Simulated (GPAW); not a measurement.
# Mg2Si (Fm-3m): dielectric function, part 2 of 2

What do local fields and a kernel do to the response of Mg2Si (Fm-3m)?

GPAW 26.7.0; PBE and many-body steps on it, plane waves.

So far. Step 4 (ALDA response): The static value is 16.71. Step 5 (RPA response, local-field cutoff (8×8×8 mesh, 85 bands …): The static value is 18.24.

## Step 6: RPA response, fewer bands (8×8×8 mesh, 17 bands, screening to 50 eV, broadening 0.2 eV)

Level of this step: linear response, RPA, on PBE, plane waves, PAW (GPAW).

run.py reads:

```python
import json
import numpy as np
from gpaw.mpi import world
from gpaw.response.df import DielectricFunction

df = DielectricFunction('full.gpw',
    ecut=50,
    nbands=17,
    eta=0.2,
    frequencies={'type': 'nonlinear', 'domega0': 0.05, 'omega2': 10.0},
    intraband=False,
    txt='df.txt')
res = {'optical': {}, 'eels': []}
for d in 'x':
    y0, y = df.get_dielectric_function(direction=d, xc='RPA', filename=None)
    res['optical'][d] = [y0.real, y0.imag, y.real, y.imag]
res['w'] = df.get_frequencies()
for q_c in []:
    res['eels'].append(df.get_eels_spectrum(q_c=q_c, xc='RPA', filename=None))

if world.rank == 0:
    with open('result.json', 'w') as f:
        json.dump(res, f, default=lambda x: x.tolist())
```

Launch:

```bash
$ mpirun -n 8 gpaw python run.py
```

Numbers of over 12 decimals in the logs are rounded to 6 here.

The program printed:

```text
Using integrator: PointIntegrator
NonLinearFrequencyDescriptor(from 0.000 to 84.961 eV, 377 points)
Nonperiodic BCs:  [False False False]
Using integrator: PointIntegrator
NonLinearFrequencyDescriptor(from 0.000 to 84.961 eV, 377 points)
Nonperiodic BCs:  [False False False]

Calculating chi0 body with:
    Ground state adapter containing:
    Number of spins: 1
    Number of kpoints: 512
    Number of irreducible kpoints: 29
    Number of completely occupied states: 12
    Number of partially occupied states: 12
    Occupied states memory: 2.53125 M / cpu

[...]
Ground state adapter containing:
    Number of spins: 1
    Number of kpoints: 512
    Number of irreducible kpoints: 29
    Number of completely occupied states: 12
    Number of partially occupied states: 12
    Occupied states memory: 2.53125 M / cpu

    Linear response parametrization:
    Number of frequency points: 377
    Planewave cutoff: 50.0
    Number of bands: 17
    Number of planewaves: 59
    Broadening (eta): 0.2
Integrating chi0 head and wings.

Symmetries of q_c:
    Direct symmetries (Uq -> q): 48
    Indirect symmetries (TUq -> q): 0
In total 48 allowed symmetries.

  [... matrices ...]
29 groups of equivalent kpoints. 94.3359375% reduction.

Integral kind: spectral function wings
```

Elapsed: 3.7 s, on 8 MPI ranks of Arm Neoverse V2, shared host; peak memory 1 GiB; 29 s of CPU time.

Numbers from this step:

```
ε at zero frequency           : 15.43
the same without local fields : 18.13
```

## Step 7: RPA response, scissors (8×8×8 mesh, 85 bands, screening to 50 eV, broadening 0.2 eV)

Changes to run.py since step 6:

```diff
@@ -7,3 +7,3 @@
     ecut=50,
-    nbands=17,
+    nbands=85,
     eta=0.2,
@@ -11,2 +11,3 @@
     intraband=False,
+    eshift=1.0,
     txt='df.txt')
```

Launch:

```bash
$ mpirun -n 8 gpaw python run.py
```

The program printed:

```text
Using integrator: PointIntegrator
NonLinearFrequencyDescriptor(from 0.000 to 135.886 eV, 411 points)
Nonperiodic BCs:  [False False False]
Using integrator: PointIntegrator
NonLinearFrequencyDescriptor(from 0.000 to 135.886 eV, 411 points)
Nonperiodic BCs:  [False False False]

Calculating chi0 body with:
    Ground state adapter containing:
    Number of spins: 1
    Number of kpoints: 512
    Number of irreducible kpoints: 29
    Number of completely occupied states: 12
    Number of partially occupied states: 12
    Occupied states memory: 2.53125 M / cpu

[...]
Ground state adapter containing:
    Number of spins: 1
    Number of kpoints: 512
    Number of irreducible kpoints: 29
    Number of completely occupied states: 12
    Number of partially occupied states: 12
    Occupied states memory: 2.53125 M / cpu

    Linear response parametrization:
    Number of frequency points: 411
    Planewave cutoff: 50.0
    Number of bands: 85
    Number of planewaves: 59
    Broadening (eta): 0.2
Integrating chi0 head and wings.

Symmetries of q_c:
    Direct symmetries (Uq -> q): 48
    Indirect symmetries (TUq -> q): 0
In total 48 allowed symmetries.

  [... matrices ...]
29 groups of equivalent kpoints. 94.3359375% reduction.

Integral kind: spectral function wings
```

It took 5.3 s on 8 MPI ranks; peak memory 2.1 GiB.

Numbers from this step:

```
ε at zero frequency           : 12.06
the same without local fields : 13.64
```

The static value is 12.06.

## Step 8: RPA response, no empty band (8×8×8 mesh, 12 bands, screening to 30 eV, broadening 0.2 eV)

Changes to run.py since step 7:

```diff
@@ -6,4 +6,4 @@
 df = DielectricFunction('full.gpw',
-    ecut=50,
-    nbands=85,
+    ecut=30,
+    nbands=12,
     eta=0.2,
@@ -11,3 +11,2 @@
     intraband=False,
-    eshift=1.0,
     txt='df.txt')
```

Launch:

```bash
$ mpirun -n 8 gpaw python run.py
```

The program printed:

```text
Using integrator: PointIntegrator
NonLinearFrequencyDescriptor(from 0.000 to 76.484 eV, 368 points)
Nonperiodic BCs:  [False False False]
Using integrator: PointIntegrator
NonLinearFrequencyDescriptor(from 0.000 to 76.484 eV, 368 points)
Nonperiodic BCs:  [False False False]

Calculating chi0 body with:
    Ground state adapter containing:
    Number of spins: 1
    Number of kpoints: 512
    Number of irreducible kpoints: 29
    Number of completely occupied states: 12
    Number of partially occupied states: 12
    Occupied states memory: 2.53125 M / cpu

[...]
Ground state adapter containing:
    Number of spins: 1
    Number of kpoints: 512
    Number of irreducible kpoints: 29
    Number of completely occupied states: 12
    Number of partially occupied states: 12
    Occupied states memory: 2.53125 M / cpu

    Linear response parametrization:
    Number of frequency points: 368
    Planewave cutoff: 30.0
    Number of bands: 12
    Number of planewaves: 27
    Broadening (eta): 0.2
Integrating chi0 head and wings.

Symmetries of q_c:
    Direct symmetries (Uq -> q): 48
    Indirect symmetries (TUq -> q): 0
In total 48 allowed symmetries.

  [... matrices ...]
29 groups of equivalent kpoints. 94.3359375% reduction.

Integral kind: spectral function wings
```

It took 3.1 s on 8 MPI ranks; peak memory 1 GiB.

Numbers from this step:

```yaml
eps_at_zero_frequency: 1
the_same_without_local_fields: 1
```

The run ended normally, though the input holds a fault or crude settings.

The fault put into this input: no empty band.

## Step 9: The runs together

Times are wall times on 8 MPI ranks of Arm Neoverse V2, shared host, good to a factor of about two.

| run | ε(0) | without local fields | time |
| --- | --- | --- | --- |
| RPA response | 15.79 | 18.24 | 20 s |
| ALDA response | 16.71 | 18.24 | 7.8 s |
| RPA response, local-field cutoff (8×8×8 mesh, 85 bands, screening to 5 eV, broadening 0.2 eV) | 18.24 | 18.24 | 6.4 s |
| RPA response, fewer bands (8×8×8 mesh, 17 bands, screening to 50 eV, broadening 0.2 eV) | 15.43 | 18.13 | 3.7 s |
| RPA response, scissors (8×8×8 mesh, 85 bands, screening to 50 eV, broadening 0.2 eV) | 12.06 | 13.64 | 5.3 s |

## Step 10: Results

| Quantity | Value |
| --- | --- |
| RPA response | ε(0) 15.79 |
| ALDA response | ε(0) 16.71 |
| RPA response, local-field cutoff (8×8×8 mesh, 85 bands, screening to 5 eV, broadening 0.2 eV) | ε(0) 18.24 |
| RPA response, fewer bands (8×8×8 mesh, 17 bands, screening to 50 eV, broadening 0.2 eV) | ε(0) 15.43 |
| RPA response, scissors (8×8×8 mesh, 85 bands, screening to 50 eV, broadening 0.2 eV) | ε(0) 12.06 |

In words: In the optical limit the electronic ε(0) is 15.79, against 18.24 without local fields. ALDA response: ε(0) = 16.71. RPA response, local-field cutoff (8×8×8 mesh, 85 bands, screening to 5 eV, broadening 0.2 eV): ε(0) = 18.24. RPA response, fewer bands (8×8×8 mesh, 17 bands, screening to 50 eV, broadening 0.2 eV): ε(0) = 15.43. RPA response, scissors (8×8×8 mesh, 85 bands, screening to 50 eV, broadening 0.2 eV): ε(0) = 12.06. ε(0) converges slowly with a Γ-centred mesh, and this one is not shown settled. Unless a shift is named, the levels are those of the density functional, and only a kernel with a long-range part can bind an exciton.

[Paths, hosts, dates, memory and timing lines, banners, echoed tables and standing remarks are left out of the program output.]

[Logs are printed without paths, hosts, clocks, repeated set-up lines and the standing remarks that a program may print on its own settings, such as how far it seeks lower states.]

[Runs of the session that timed out or met a known fault of the program may be left out.]

[Hosts, paths, dates, database ids (printed as entryN), source tags and the programs' standing remarks are cut or masked in the printed files.]
